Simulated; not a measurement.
## Band gap of SnS2 (P-3m1) from density functionals to GW

What gap does each level of theory give for SnS2 (P-3m1), and in what time?

Main program and level: unnamed code; density functionals, hybrids and G0W0, plane waves, PAW.

## 1. Set-up

Symmetry: P-3m1, No. 164, trigonal system. The conventional cell has a = 3.646 Å, b = 3.646 Å, c = 5.893 Å, α = 90.00°, β = 90.00°, γ = 120.00°. Nearest to Sn lie 6 S at 2.58 Å. Nearest to S lie 3 Sn at 2.58 Å. Farther neighbours and most contacts between anions are not listed.

Geometry: measured lattice cell, ions relaxed with PBE; the structure entry is the Materials Project's. The runs that relaxed it are not among those shown. The default PAW set here is soft_2. Its files were made with PBE.

## 2. LDA on the 12×12×4 mesh

This step: DFT, LDA, plane waves, PAW.

input.yaml

```yaml
crystal:
  lattice:
    - [3.6456, 0.0, 0.0]
    - [-1.8228, 3.157182, 0.0]
    - [0.0, 0.0, 5.8934]
  atoms:
    - { symbol: Sn, position: [0.0, 0.0, 0.0] }
    - { symbol: S, position: [0.3333333333, 0.6666666667, 0.252241485] }
    - { symbol: S, position: [0.6666666667, 0.3333333333, 0.747758515] }
kpoints:
  mp_grid: { grid: [12, 12, 4] }
  band_path:
    path:
      - [0.0, 0.0, 0.0]
      - [0.50000001, -2.0e-08, 0.0]
      - [0.33333334, 0.33333331, 0.0]
      - [0.0, 0.0, 0.5]
      - [0.50000001, -2.0e-08, 0.5]
      - [0.33333334, 0.33333331, 0.5]
      - [0.066666668, 0.066666662, 0.0]
      - [0.50000001, -2.0e-08, 0.35]
      - [0.0, 0.4166666667, 0.25]
    npoints: 1
hamiltonian:
  xc: lda
scf:
  occupations: { method: fixed }
  n_extra_bands: 5
output:
  eigenvalues: true
```

On the command line:

```sh
$ dft run input.yaml --threads 3 --pin off --max-ram 92160MiB --backend cuda --events-out ev --progress --plain --runs-dir out --devices 1 --max-vram 13GiB
```

Numbers of over 12 decimals in the logs are rounded to 6 here.

Output:

```text
scf.n_extra_bands = 5 over 13 filled bands (N_el = 26.0): the run solves 18 bands
GPUs: using 1 of 1 available (devices: 1).
Engine: dft, x86_64-unknown-linux-gnu
Pseudopotentials: kind: paw
Pseudopotential: Sn, paw, valence charge 14, recommended cutoff 420 eV (normal), Sn.paw
Pseudopotential: S, paw, valence charge 6, recommended cutoff 420 eV (normal), S.paw
Functional definition: SPW92
  exchange = slater_x
  correlation = pw_c
device memory: the entry about to start is reckoned to put 2.3 GiB on a device that reports 35.1 GiB free (of which the cap on the GPU budget leaves the run 13.0 GiB)
GPU FFT provider: cuFFT
GPU libraries: cuBLAS 13.8.2, cuFFT 12.4.0, cuSOLVER 12.3.4
Crystal: 3 atoms, lattice volume = 67.832 Å³
Basis set: ecut = 420 eV, 1315 PW (Γ)
Bands: 18, of which v1, the nominal top of the filled ones, is band 13 counted from 1 (12 counted from 0)
Symmetry: 12 space group operations
Space group: P-3m1 (ITA 164), of the structure as read, at distance tolerance 4.1e-5 Å
k-points: 69 of 576
Non-local potential: Sn, projectors of the file, l = 0: 2, l = 1: 2, l = 2: 2, l = 3: 2
Non-local potential: S, projectors of the file, l = 0: 2, l = 1: 2, l = 2: 2
PAW form: soft (Blöchl's): semilocal exchange-correlation on the pseudo side does not see the compensation charge
PAW frozen core: Sn, regenerated for the run's functional, and the local potential with it (the file was generated under x = pbe(κ = 0.804, μ = 0.219515), c = pbe(β = 0.066725))
PAW frozen core: S, regenerated for the run's functional, and the local potential with it (the file was generated under x = pbe(κ = 0.804, μ = 0.219515), c = pbe(β = 0.066725))
PAW one-centre angular grid: Sn, 590 points (default); XC on 64 Gauss nodes
PAW one-centre angular grid: S, 110 points (default); XC on 64 Gauss nodes
Initial density: superposition of atomic densities (neutral atoms: chi_scale 0, normalization atom), corrected by the library's trained network
Initial wavefunctions: pseudopotential atomic-orbital guess
GPU buffer pool allocated for 25000 grid points (all kernels)
GPU transforms: local potential and band sums: pruned to the plane-wave sphere, on 25×25×40
Functional: x = slater, c = lda
SCF iter   1: F=—  HF=-7619.801467 eV  |F-HF|=—  |Δ(HF+E_count)|=         —  Δρ=7.68e-3  dr2=4.16e-2  ethr=1.77e-3  ⟨swp⟩=5.0  Hψ=5855  notcnv=0  defer=198
preconditioner: auto → Resta (q_TF=auto, 2.325 Å⁻¹)  ε∞=3.0  [insulator: Δε(μ)=1.187 eV  Ē_g=16.345 eV  n_scr=22 (ndim 8)  ℏωp=23.0 eV  f_vac=0.022  ε∞_Penn≈3.0]
SCF iter   2: F=—  HF=-7619.789441 eV  |F-HF|=—  |Δ(HF+E_count)|=   1.20e-2  Δρ=3.31e-3  dr2=4.98e-3  ethr=1.60e-4  ⟨swp⟩=2.2  Hψ=2082  notcnv=0  defer=204
SCF iter   3: F=—  HF=-7619.788014 eV  |F-HF|=—  |Δ(HF+E_count)|=   1.43e-3  Δρ=7.53e-4  dr2=2.91e-4  ethr=1.91e-5  ⟨swp⟩=2.0  Hψ=2211  notcnv=0  defer=204
SCF iter   4: F=—  HF=-7619.787974 eV  |F-HF|=—  |Δ(HF+E_count)|=   4.01e-5  Δρ=1.73e-4  dr2=2.23e-5  ethr=1.12e-6  ⟨swp⟩=2.8  Hψ=2112  notcnv=0  defer=204
SCF iter   5: F=—  HF=-7619.787961 eV  |F-HF|=—  |Δ(HF+E_count)|=   1.34e-5  Δρ=3.93e-5  dr2=1.30e-6  ethr=8.58e-8  ⟨swp⟩=2.7  Hψ=1928  notcnv=0  defer=85
SCF iter   6: F=-7619.787961 eV  HF=-7619.787961 eV  |F-HF|=1.57e-8  |Δ(HF+E_count)|=   4.63e-7  Δρ=8.98e-6  dr2=7.18e-8  ethr=3.85e-10  ⟨swp⟩=8.3  Hψ=6532  notcnv=0
SCF 1 converged in 6 iterations: F = -7619.787961 eV  dr2 = 7.18e-8
[...]
device memory: the entry about to start is reckoned to put 0.4 GiB on a device that reports 28.8 GiB free (of which the cap on the GPU budget leaves the run 13.0 GiB)
NSCF: frozen V_eff on 9 k-points, pencils in batches of 32, up to order 80
SCF converged after 6 iterations
Free energy (F): -7619.787961 eV
Harris-Foulkes:  -7619.787961 eV  (|F-HF|=1.57e-8)
Internal energy: -7619.787961 eV  (E = F + TS)
E sigma→0 (E₀):  -7619.787961 eV
Fermi energy:    6.331917 eV
--- Per-component energies (eV) ---
  E_band       = -123.814775
  E_kinetic    = 401.987649
  E_local      = -1582.904411  (includes V_loc(G=0)·N_el)
  E_nonlocal   = 33.244447
  E_hartree    = 835.434606
  E_xc         = -569.455321
  E_vxc        = -271.927220  (∫ρ·V_xc dr)
  E_paw        = -5138.214895  (= ΣΔE_a)
  E_vpaw       = -375.086832  (= ΣTr[D̂ρ^β])
  E_aug_tail   = 0.000002  (compensation charges beyond the density's cutoff)
  E_ewald      = -1600.611332
  E_core_change = 0.731293  (= ΣΔE_core)
  E_smearing   = -0.000000  (= −TS)
  E_closure    = 0.000000  (closes the sum)
  Σ components = -7619.787961   (vs F -7619.787961, Δ=0.00e0)
--- Band table (eV; the first three rows and the last of 69) ---
  k-point 0: bands = [... 9 lower, 5.7056, 5.9874, 5.9874, 6.3035, 7.9869, 9.8042, 11.6071, 11.6071, ... 1 higher]
  k-point 1: bands = [... 9 lower, 5.6508, 5.6508, 6.0698, 6.0698, 8.7570, 9.8429, 11.4684, 11.4684, ... 1 higher]
  k-point 2: bands = [... 9 lower, 5.6120, 5.6120, 6.1366, 6.1366, 9.2619, 9.8661, 11.3382, 11.3382, ... 1 higher]
  k-point 68: bands = [... 9 lower, 2.2046, 2.6751, 5.9636, 5.9636, 9.1791, 11.3880, 11.3880, 13.1274, ... 1 higher]
```

Elapsed: 5.5 s, on 1 × NVIDIA H100 80GB HBM3 (shared by 6 runs) with 3 threads of AMD EPYC 7R13 (Zen 3), shared host; peak memory 0.89 GiB.

Numbers from this step:

* gap: 1.193 eV
* valence top at: k = (0.067, 0.067, 0.000)
* conduction bottom at: k = (0.500, 0.000, 0.350)
* least direct gap: 1.683 eV

Over mesh and listed points the gap is 1.193 eV, from k = (0.067, 0.067, 0.000) to k = (0.500, 0.000, 0.350). The least direct gap found is 1.683 eV, at k = Γ. On the 12×12×4 mesh alone the same run gives 1.242 eV, so that mesh misses an edge of LDA: 1.242 − 1.193 = +0.049 eV.

## 3. PBEsol on the 12×12×4 mesh

This step: DFT, PBEsol, plane waves, PAW.

input.yaml: that of step 2 with these lines changed.

```diff
@@ -24,3 +24,3 @@
 hamiltonian:
-  xc: lda
+  xc: pbesol
 scf:
@@ -30 +30,5 @@
   eigenvalues: true
+  write_density: true
+  write_potential: true
+  elf: true
+  volumetric_format: npy
```

Output:

```text
[...]
GPUs: using 1 of 1 available (devices: 1).
[...]
GPU FFT provider: cuFFT
GPU libraries: cuBLAS 13.8.2, cuFFT 12.4.0, cuSOLVER 12.3.4
Crystal: 3 atoms, lattice volume = 67.832 Å³
Basis set: ecut = 420 eV, 1315 PW (Γ)
Bands: 18, of which v1, the nominal top of the filled ones, is band 13 counted from 1 (12 counted from 0)
Symmetry: 12 space group operations
[...]
k-points: 69 of 576
[...]
GPU buffer pool allocated for 25000 grid points (all kernels)
[...]
SCF iter   1: F=—  HF=-7720.837001 eV  |F-HF|=—  |Δ(HF+E_count)|=         —  Δρ=4.86e-3  dr2=2.69e-2  ethr=1.77e-3  ⟨swp⟩=5.0  Hψ=5736  notcnv=0  defer=198
[...]
SCF iter   6: F=-7720.828410 eV  HF=-7720.828410 eV  |F-HF|=6.95e-8  |Δ(HF+E_count)|=   8.70e-7  Δρ=6.50e-6  dr2=2.58e-8  ethr=3.85e-10  ⟨swp⟩=8.3  Hψ=6443  notcnv=0
SCF 1 converged in 6 iterations: F = -7720.828410 eV  dr2 = 2.58e-8
[...]
NSCF: frozen V_eff on 9 k-points, pencils in batches of 32, up to order 80
SCF converged after 6 iterations
Free energy (F): -7720.828410 eV
[...]
Internal energy: -7720.828410 eV  (E = F + TS)
E sigma→0 (E₀):  -7720.828410 eV
Fermi energy:    6.476439 eV
[...]
--- Band table (eV; the first three rows and the last of 69) ---
  k-point 0: bands = [... 9 lower, 5.8612, 6.1286, 6.1286, 6.4504, 8.2756, 10.0159, 11.8306, 11.8306, ... 1 higher]
  k-point 1: bands = [... 9 lower, 5.8061, 5.8061, 6.2102, 6.2102, 9.0166, 10.0571, 11.6929, 11.6929, ... 1 higher]
  k-point 2: bands = [... 9 lower, 5.7675, 5.7675, 6.2758, 6.2758, 9.5129, 10.0842, 11.5637, 11.5637, ... 1 higher]
  k-point 68: bands = [... 9 lower, 2.3561, 2.8410, 6.1060, 6.1060, 9.4137, 11.6125, 11.6125, 13.3771, ... 1 higher]
```

Run time: 4.3 s. Hardware: 1 × NVIDIA H100 80GB HBM3 (shared by 6 runs) with 3 threads; peak memory 0.92 GiB.

This step gave:

```yaml
gap: 1.290 eV
valence_top_at: k = (0.067, 0.067, 0.000)
conduction_bottom_at: k = (0.500, 0.000, 0.350)
least_direct_gap: 1.801 eV
```

Over mesh and listed points the gap is 1.290 eV, from k = (0.067, 0.067, 0.000) to k = (0.500, 0.000, 0.350). The least direct gap found is 1.801 eV, at k = (0.000, 0.417, 0.250). On the 12×12×4 mesh alone the same run gives 1.335 eV, so that mesh misses an edge of PBEsol: 1.335 − 1.290 = +0.045 eV. PBEsol against LDA: 1.290 − 1.193 = +0.097 eV, with the same mesh, files and cutoff, and both edges at the same k points.

## 4. PBE on the 12×12×4 mesh

Levels along a band path and on the mesh show where this functional puts the band edges.

This step: DFT, PBE, plane waves, PAW.

input.yaml, the sections that differ from step 3:

```yaml
kpoints:
  mp_grid: { grid: [12, 12, 4] }
  band_path:
    path:
      - [[0.0, 0.0, 0.0], [0.50000001, -2.0e-08, 0.0], [0.33333334, 0.33333331, 0.0], [0.0, 0.0, 0.0], [0.0, 0.0, 0.5], [0.50000001, -2.0e-08, 0.5], [0.33333334, 0.33333331, 0.5], [0.0, 0.0, 0.5]]
      - [[0.50000001, -2.0e-08, 0.5], [0.50000001, -2.0e-08, 0.0]]
      - [[0.33333334, 0.33333331, 0.5], [0.33333334, 0.33333331, 0.0]]
    npoints: 10
hamiltonian:
  xc: pbe
scf:
  occupations: { method: fermi_dirac, width: 0.02 }
  n_extra_bands: 5
# crystal, output: as in step 3
```

Output:

```text
[...]
GPUs: using 1 of 1 available (devices: 1).
[...]
GPU FFT provider: cuFFT
GPU libraries: cuBLAS 13.8.2, cuFFT 12.4.0, cuSOLVER 12.3.4
Crystal: 3 atoms, lattice volume = 67.832 Å³
Basis set: ecut = 420 eV, 1315 PW (Γ)
Bands: 18, of which v1, the nominal top of the filled ones, is band 13 counted from 1 (12 counted from 0)
Symmetry: 12 space group operations
[...]
k-points: 69 of 576
[...]
--- Band table (eV; the first three rows and the last of 69) ---
  k-point 0: bands = [... 9 lower, 5.9439, 6.2043, 6.2043, 6.5233, 8.4547, 10.2346, 11.9961, 11.9961, ... 1 higher]
  k-point 1: bands = [... 9 lower, 5.8887, 5.8887, 6.2849, 6.2849, 9.1683, 10.2744, 11.8603, 11.8603, ... 1 higher]
  k-point 2: bands = [... 9 lower, 5.8502, 5.8502, 6.3492, 6.3492, 9.6539, 10.3025, 11.7331, 11.7331, ... 1 higher]
  k-point 68: bands = [... 9 lower, 2.4935, 2.9738, 6.1859, 6.1859, 9.5303, 11.8045, 11.8045, 13.5501, ... 1 higher]
[key lines of the parts left out:]
SCF converged after 6 iterations
Free energy (F): -7829.414707 eV
Fermi energy:    7.261493 eV
```

It took 8.5 s on 1 × NVIDIA H100 80GB HBM3 (shared by 6 runs) with 3 threads; peak memory 0.92 GiB.

Numbers from this step:

```yaml
gap: 1.382 eV
valence_top_at: k = (0.067, 0.067, 0.000)
conduction_bottom_at: k = (0.500, 0.000, 0.350)
least_direct_gap: 1.885 eV
```

Over mesh and path the gap is 1.382 eV, from k = (0.067, 0.067, 0.000) to k = (0.500, 0.000, 0.350). The least direct gap found is 1.885 eV, at k = (0.000, 0.417, 0.250). On the 12×12×4 mesh alone the same run gives 1.427 eV, so that mesh misses an edge of PBE: 1.427 − 1.382 = +0.045 eV. PBE against PBEsol: 1.382 − 1.290 = +0.092 eV, with the same mesh, files and cutoff, and both edges at the same k points.

## 5. PBE+SOC on the 12×12×4 mesh

This run has two-component orbitals with spin-orbit coupling.

This step: DFT, PBE with spin-orbit coupling, plane waves, PAW.

input.yaml, the sections that differ from step 4:

```yaml
kpoints:
  mp_grid: { grid: [12, 12, 4] }
  band_path:
    path:
      - [0.0, 0.0, 0.0]
      - [0.50000001, -2.0e-08, 0.0]
      - [0.33333334, 0.33333331, 0.0]
      - [0.0, 0.0, 0.5]
      - [0.50000001, -2.0e-08, 0.5]
      - [0.33333334, 0.33333331, 0.5]
      - [0.066666668, 0.066666662, 0.0]
      - [0.50000001, -2.0e-08, 0.35]
      - [0.0, 0.4166666667, 0.25]
    npoints: 1
scf:
  occupations: { method: fixed }
  n_extra_bands: 10
magnetization:
  noncollinear: true
  spin_orbit: true
output:
  eigenvalues: true
# crystal, hamiltonian: as in step 4
```

Output:

```text
[...]
GPUs: using 1 of 1 available (devices: 1).
[...]
non-collinear run that drives no moment, with spin-orbit: no starting moment large enough to seed its density (crystal.atoms[].spin), no starting occupations that ask for one, no magnetisation constraint and no magnetic field, so the semilocal B_xc is pinned to zero
[...]
GPU FFT provider: cuFFT
[...]
k-point 0: bands = [... 22 lower, 6.2261, 6.2261, 6.5296, 6.5296, 8.4572, 8.4572, 10.1994, 10.1994, ... 6 higher]
  k-point 1: bands = [... 22 lower, 6.2592, 6.2592, 6.3084, 6.3084, 9.1702, 9.1702, 10.2341, 10.2341, ... 6 higher]
  k-point 2: bands = [... 22 lower, 6.3248, 6.3248, 6.3714, 6.3714, 9.6568, 9.6568, 10.2543, 10.2543, ... 6 higher]
  k-point 68: bands = [... 22 lower, 6.1761, 6.1761, 6.1921, 6.1921, 9.5318, 9.5318, 11.6850, 11.6850, ... 6 higher]
[key lines of the parts left out:]
SCF converged after 8 iterations
Magnetization: |M| = 0.0000 μB,  M = (+0.0000, +0.0000, +0.0000) μB
Free energy (F): -7831.562684 eV
Fermi energy:    6.550963 eV
```

The job ended after 14 s (1 × NVIDIA H100 80GB HBM3 (shared by 6 runs) with 3 threads; peak memory 0.95 GiB; 32 s of CPU time).

This step gave:

| Property | Result |
| --- | --- |
| gap | 1.382 eV |
| valence top at | k = (0.067, 0.067, 0.000) |
| conduction bottom at | k = (0.500, 0.000, 0.350) |
| least direct gap | 1.887 eV |

Over mesh and listed points the gap is 1.382 eV, from k = (0.067, 0.067, 0.000) to k = (0.500, 0.000, 0.350). The least direct gap found is 1.887 eV, at k = (0.000, 0.417, 0.250). On the 12×12×4 mesh alone the same run gives 1.428 eV, so that mesh misses an edge of PBE+SOC: 1.428 − 1.382 = +0.046 eV. PBE+SOC against PBE: 1.382 − 1.382 = +0.000 eV, with the same mesh, set of files (read in its fully relativistic form for the spin-orbit run) and cutoff, and both edges at the same k points. The spin-orbit run sees mesh and listed points alone, so its gap is an upper bound: the coupling can move an edge off these points, and the change over the zone, its sign included where it is small, is not known.

## 6. HSE06 on the 6×6×4 mesh

HSE06 mixes in a quarter of exact exchange at short range.

This step: DFT, HSE06, plane waves, PAW.

input.yaml: that of step 5 with these lines changed.

```diff
@@ -10,3 +10,3 @@
 kpoints:
-  mp_grid: { grid: [12, 12, 4] }
+  mp_grid: { grid: [6, 6, 4] }
   band_path:
@@ -24,9 +24,6 @@
 hamiltonian:
-  xc: pbe
+  xc: hse06
 scf:
   occupations: { method: fixed }
-  n_extra_bands: 10
-magnetization:
-  noncollinear: true
-  spin_orbit: true
+  n_extra_bands: 5
 output:
```

Output:

```text
[...]
GPUs: using 1 of 1 available (devices: 1).
[...]
davidson cushion auto → on  (no smearing: the cushion is to keep the highest requested band from converging to the state above it; pin scf.eigensolver.cushion to override)
[...]
GPU FFT provider: cuFFT
GPU libraries: cuBLAS 13.8.2, cuFFT 12.4.0, cuSOLVER 12.3.4
Crystal: 3 atoms, lattice volume = 67.832 Å³
Basis set: ecut = 420 eV, 1315 PW (Γ)
[...]
Fermi energy:    5.883915 eV
[...]
--- Band table (eV; the first three rows and the last of 24) ---
  k-point 0: bands = [... 9 lower, 5.3015, 5.6092, 5.6092, 5.8839, 8.7837, 10.5701, 12.4915, 12.4915, ... 1 higher]
  k-point 1: bands = [... 9 lower, 5.2411, 5.2411, 5.6951, 5.6951, 9.5011, 10.6157, 12.3405, 12.3405, ... 1 higher]
  k-point 2: bands = [... 9 lower, 5.1980, 5.1980, 5.7641, 5.7641, 10.0375, 10.6461, 12.1999, 12.1999, ... 1 higher]
  k-point 23: bands = [... 9 lower, 1.5142, 2.0615, 5.5426, 5.5426, 9.9386, 12.2495, 12.2495, 14.1700, ... 1 higher]
[key lines of the parts left out:]
Free energy (F): -7834.637971 eV
```

Elapsed: 35 s, on 1 × NVIDIA H100 80GB HBM3 (shared by 6 runs) with 3 threads; peak memory 1.2 GiB; 41 s of CPU time.

This step gave:

```
gap                     : 2.243 eV
valence top at          : k = (0.067, 0.067, 0.000)
conduction bottom at    : k = (0.500, 0.000, 0.350)
least direct gap        : 2.729 eV
exact-exchange fraction : 0.25
```

Over mesh and listed points the gap is 2.243 eV, from k = (0.067, 0.067, 0.000) to k = (0.500, 0.000, 0.350). The least direct gap found is 2.729 eV, at k = (0.000, 0.417, 0.250). On the 6×6×4 mesh alone the same run gives 2.321 eV, so that mesh misses an edge of HSE06: 2.321 − 2.243 = +0.078 eV. HSE06 against PBE: 2.243 − 1.382 = +0.861 eV. The runs also differ in mesh (12×12×4 and 6×6×4), so how much of this comes from the functional alone is not known.

## 7. PBE0 on the 6×6×4 mesh

PBE0 mixes in a quarter of exact exchange at all distances.

This step: DFT, PBE0, plane waves, PAW.

input.yaml: that of step 6 with these lines changed.

```diff
@@ -24,3 +24,3 @@
 hamiltonian:
-  xc: hse06
+  xc: pbe0
 scf:
@@ -30 +30,5 @@
   eigenvalues: true
+  write_density: true
+  write_potential: true
+  elf: true
+  volumetric_format: npy
```

Output:

```text
[...]
GPUs: using 1 of 1 available (devices: 1).
[...]
GPU FFT provider: cuFFT
GPU libraries: cuBLAS 13.8.2, cuFFT 12.4.0, cuSOLVER 12.3.4
Crystal: 3 atoms, lattice volume = 67.832 Å³
Basis set: ecut = 420 eV, 1315 PW (Γ)
Bands: 18, of which v1, the nominal top of the filled ones, is band 13 counted from 1 (12 counted from 0)
Symmetry: 12 space group operations
[...]
k-points: 24 of 144
[...]
Fermi energy:    5.514931 eV
[...]
--- Band table (eV; the first three rows and the last of 24) ---
  k-point 0: bands = [... 9 lower, 4.9318, 5.2470, 5.2470, 5.5149, 9.0852, 10.9034, 12.8568, 12.8568, ... 1 higher]
  k-point 1: bands = [... 9 lower, 4.8684, 4.8684, 5.3353, 5.3353, 9.8221, 10.9496, 12.7032, 12.7032, ... 1 higher]
  k-point 2: bands = [... 9 lower, 4.8231, 4.8231, 5.4061, 5.4061, 10.3785, 10.9793, 12.5602, 12.5602, ... 1 higher]
  k-point 23: bands = [... 9 lower, 1.0899, 1.6460, 5.1715, 5.1715, 10.3149, 12.6011, 12.6011, 14.5455, ... 1 higher]
[key lines of the parts left out:]
Free energy (F): -7834.275298 eV
```

Wall time 21 s (1 × NVIDIA H100 80GB HBM3 (shared by 6 runs) with 3 threads); peak memory 1.2 GiB; 25 s of CPU time.

This step gave:

* gap: 2.936 eV
* valence top at: k = (0.067, 0.067, 0.000)
* conduction bottom at: k = (0.500, 0.000, 0.350)
* least direct gap: 3.429 eV
* exact-exchange fraction: 0.25

Over mesh and listed points the gap is 2.936 eV, from k = (0.067, 0.067, 0.000) to k = (0.500, 0.000, 0.350). The least direct gap found is 3.429 eV, at k = (0.000, 0.417, 0.250). On the 6×6×4 mesh alone the same run gives 3.020 eV, so that mesh misses an edge of PBE0: 3.020 − 2.936 = +0.084 eV. PBE0 against HSE06: 2.936 − 2.243 = +0.693 eV, with the same mesh, files and cutoff, and both edges at the same k points.

(Part 1 of 2 ends here.)

[Paths, hosts, dates, memory and timing lines, banners, echoed tables and standing remarks are left out of the program output.]

[Logs are printed without paths, hosts, clocks, repeated set-up lines and the standing remarks that a program may print on its own settings, such as how far it seeks lower states.]

[Runs of the session that timed out or met a known fault of the program may be left out.]

[Cells called generated may have been cut or substituted from an entry of the Crystallography Open Database or the Materials Project.]

[Hosts, paths, dates, database ids (printed as entryN), source tags and the programs' standing remarks are cut or masked in the printed files.]

[Where an RPA ε∞ is given, it is that of the G0W0 mesh and is not shown converged in it. Names of k-points follow the symmetry that the program found, which can be lower than the space group named. Band edges on a path are those of the sampled points; other points can move an edge, and change direct to indirect where valleys lie close.]

[Hybrid gaps are those of their k-mesh and are not shown converged in it.]
